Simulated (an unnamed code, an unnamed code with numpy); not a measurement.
# MgO (Periclase): band edges against volume, part 2 of 2

How do the gap and the masses of MgO (Periclase) follow its volume? The cell was relaxed beforehand at this level; its volume lies 0.7 % under that of the starting entry.

unnamed code; DFT r2SCAN, scalar-relativistic, plane waves, PAW; PAW set soft_1.

So far, gap on the ground-state mesh (eV): step 2 (tight relaxation) 5.68; step 10 (band edges, V/V0 = 0.96) 6.10; step 12 (band edges, V/V0 = 1.04) 5.29; step 14 (band edges, V/V0 = 0.94) 6.33; step 16 (band edges, V/V0 = 1.06) 5.11.

The database entry behind the starting cell differs from later determinations by our own check (about 0.1 % long), so it need not match the best structure at ambient conditions.

## (18) Band edges, V/V0 = 0.91

File input.yaml:

```yaml
crystal:
  lattice:
    - [0.0, 2.038663433, 2.038663433]
    - [2.038663433, 0.0, 2.038663433]
    - [2.038663433, 2.038663433, 0.0]
  atoms:
    - { symbol: Mg, position: [0.0, 0.0, 0.0] }
    - { symbol: O, position: [0.5, 0.5, 0.5] }
kpoints:
  mp_grid: { grid: [8, 8, 8] }
hamiltonian:
  xc: r2scan
  pseudopotentials: { kind: paw, paw: { folder: soft_1 } }
scf:
  occupations: { method: gaussian, width: 0.01 }
  n_extra_bands: 8
output:
  eigenvalues: true
  eigenstates:
    kpoints:
      - [0.0, 0.0, 0.0]
      - [0.0, 0.002595707, 0.002595707]
      - [0.002595707, 0.0, 0.002595707]
      - [0.002595707, 0.002595707, 0.0]
      - [0.001835442, 0.001835442, 0.003670884]
      - [-0.001835442, 0.001835442, 0.0]
      - [0.001835442, 0.003670884, 0.001835442]
      - [-0.001835442, 0.0, 0.001835442]
      [... 98 more points cut here ...]
basis:
  ecutwfc: 600.0
checkpoint:
  read: start.run
  write: ck
  compress: false
  write_wavefunctions: false
  write_every: 100000
```

Command:

```bash
dft run input.yaml --threads 4 --pin off --max-ram 9216MiB --backend cpu --events-out ev --progress --plain --runs-dir out
```

Run time: 0.57 s. Hardware: 4 threads of Intel Xeon 6975P-C (Granite Rapids), shared host; peak memory 0.37 GiB.

Principal masses from central differences at 0.008 and 0.03 1/Å; none where several bands meet, where no mass tensor could be fitted or where the gap at the point is too small for a parabola. Band extrema:

| band | point | k1 | k2 | k3 | valleys in the zone | degeneracy | E - E_VBM (eV) | direct gap there (eV) | m1 (m_e) | m2 (m_e) | m3 (m_e) | DOS mass of one valley (m_e) | conductivity mass (m_e) | non-parabolicity (1/eV) |
| --- | --- | --- | --- | --- | --- | --- | --- | --- | --- | --- | --- | --- | --- | --- |
| conduction | Γ | 0 | 0 | 0 | 1 | 1 | 6.695 | 6.695 | 0.394 | 0.394 | 0.394 | 0.394 | 0.394 | - |
| valence | Γ | 0 | 0 | 0 | 1 | 3 | 0 | 6.695 | - | - | - | - | - | - |

The gap is 6.695 eV, +1018 meV against the first member of the series.

## (19) Cell, V/V0 = 0.88

The cell differs from the one that the last finished run ended in (a 2.883 → 2.851 Å, b 2.883 → 2.851 Å, c 2.883 → 2.851 Å).

input.yaml, the sections that differ from step 18:

```yaml
crystal:
  lattice:
    - [0.0, 2.016009742, 2.016009742]
    - [2.016009742, 0.0, 2.016009742]
    - [2.016009742, 2.016009742, 0.0]
  atoms:
    - { symbol: Mg, position: [0.0, 0.0, 0.0] }
    - { symbol: O, position: [0.5, 0.5, 0.5] }
scf:
  occupations: { method: gaussian, width: 0.02 }
output:
  forces: true
  stress: true
  eigenvalues: true
# kpoints, hamiltonian, basis: as in step 18
# checkpoint: removed
```

The job ended after 0.39 s (4 threads; peak memory 0.38 GiB).

The pressure is 27.58 GPa.

The run ends at a pressure of 27.58 GPa.

## (20) Band edges, V/V0 = 0.88

input.yaml, the sections that differ from step 19:

```yaml
scf:
  occupations: { method: gaussian, width: 0.01 }
  n_extra_bands: 8
output:
  eigenvalues: true
  eigenstates:
    kpoints:
      - [0.0, 0.0, 0.0]
      - [0.0, 0.002566863, 0.002566863]
      - [0.002566863, 0.0, 0.002566863]
      - [0.002566863, 0.002566863, 0.0]
      - [0.001815046, 0.001815046, 0.003630093]
      - [-0.001815046, 0.001815046, 0.0]
      - [0.001815046, 0.003630093, 0.001815046]
      - [-0.001815046, 0.0, 0.001815046]
      [... 98 more points cut here ...]
checkpoint:
  read: start.run
  write: ck
  compress: false
  write_wavefunctions: false
  write_every: 100000
# crystal, kpoints, hamiltonian, basis: as in step 19
```

Elapsed: 0.58 s, on 4 threads; peak memory 0.36 GiB.

Principal masses from central differences at 0.008 and 0.03 1/Å; none where several bands meet, where no mass tensor could be fitted or where the gap at the point is too small for a parabola. Band extrema:

| band | point | k1 | k2 | k3 | valleys in the zone | degeneracy | E - E_VBM (eV) | direct gap there (eV) | m1 (m_e) | m2 (m_e) | m3 (m_e) | DOS mass of one valley (m_e) | conductivity mass (m_e) | non-parabolicity (1/eV) |
| --- | --- | --- | --- | --- | --- | --- | --- | --- | --- | --- | --- | --- | --- | --- |
| conduction | Γ | 0 | 0 | 0 | 1 | 1 | 7.085 | 7.085 | 0.405 | 0.405 | 0.405 | 0.405 | 0.405 | - |
| valence | Γ | 0 | 0 | 0 | 1 | 3 | 0 | 7.085 | - | - | - | - | - | - |

The gap is 7.085 eV, +1408 meV against the first member of the series.

## (21) The series

This step: DFT r2SCAN, scalar-relativistic, plane waves, PAW; PAW set soft_1 (unnamed code with numpy post-processing).

Volume imposed; symmetry fixes shape and sites; hole masses are thermal values and scatter by a few per cent. Series, by row:

| V/V0 | strain of the first free axis | strain of the second free axis | pressure (GPa) | volume (Å³/atom) | gap (eV) | VBM | CBM | electron conductivity mass (m_e) | hole conductivity mass (m_e) |
| --- | --- | --- | --- | --- | --- | --- | --- | --- | --- |
| 0.88 | - | - | 27.58 | 8.194 | 7.085 | Γ | Γ | 0.405 | 2.14 |
| 0.91 | - | - | 19 | 8.473 | 6.695 | Γ | Γ | 0.394 | 2.18 |
| 0.94 | - | - | 11.67 | 8.752 | 6.332 | Γ | Γ | 0.384 | 2.22 |
| 0.96 | - | - | 7.38 | 8.939 | 6.104 | Γ | Γ | 0.377 | 2.25 |
| 0.98 | - | - | 3.5 | 9.125 | 5.886 | Γ | Γ | 0.371 | 2.28 |
| 1 | - | - | 0 | 9.311 | 5.678 | Γ | Γ | 0.365 | 2.31 |
| 1.02 | - | - | -3.16 | 9.497 | 5.478 | Γ | Γ | 0.359 | 2.34 |
| 1.04 | - | - | -6.02 | 9.683 | 5.288 | Γ | Γ | 0.353 | 2.37 |
| 1.06 | - | - | -8.61 | 9.87 | 5.105 | Γ | Γ | 0.347 | 2.39 |

## (22) Results

```
V/V0 = 0.88 : gap 7.085 eV, electron conductivity mass 0.405 mₑ, pressure 27.6 GPa
V/V0 = 0.91 : gap 6.695 eV, electron conductivity mass 0.394 mₑ, pressure 19.0 GPa
V/V0 = 0.94 : gap 6.332 eV, electron conductivity mass 0.384 mₑ, pressure 11.7 GPa
V/V0 = 0.96 : gap 6.104 eV, electron conductivity mass 0.377 mₑ, pressure 7.4 GPa
V/V0 = 0.98 : gap 5.886 eV, electron conductivity mass 0.371 mₑ, pressure 3.5 GPa
V/V0 = 1    : gap 5.678 eV, electron conductivity mass 0.365 mₑ, pressure 0.0 GPa
V/V0 = 1.02 : gap 5.478 eV, electron conductivity mass 0.359 mₑ, pressure -3.2 GPa
V/V0 = 1.04 : gap 5.288 eV, electron conductivity mass 0.353 mₑ, pressure -6.0 GPa
V/V0 = 1.06 : gap 5.105 eV, electron conductivity mass 0.347 mₑ, pressure -8.6 GPa
```

What this shows: A parabola through the 5 volumes nearest rest with the conduction minimum at Γ gives dE_g/dlnV = -10.18 eV at V/V0 = 1, and the pressures give a bulk modulus of 167 GPa there, so the gap moves by 61 meV/GPa. The structure type is kept, and no dislocations or phase changes relieve the strain. Masses in the series are curvatures where the edge is a single band and thermal averages where it is degenerate or crowded, so they are not all alike in kind. Semilocal functionals usually give gaps that are too small, and light masses that are too light along with them. Without spin–orbit coupling the valence top is threefold; the coupling would split off one band and change the heavy-hole masses. The PAW files were made for PBE, whichever functional acts on the valence electrons.

[Launcher and loader lines and one remark on files are left out of these logs.]

[Logs are printed without paths, hosts, clocks, repeated set-up lines and the standing remarks that a program may print on its own settings, such as how far it seeks lower states.]

[Hosts, paths, dates, database ids (printed as entryN), source tags and the programs' standing remarks are cut or masked in the printed files.]
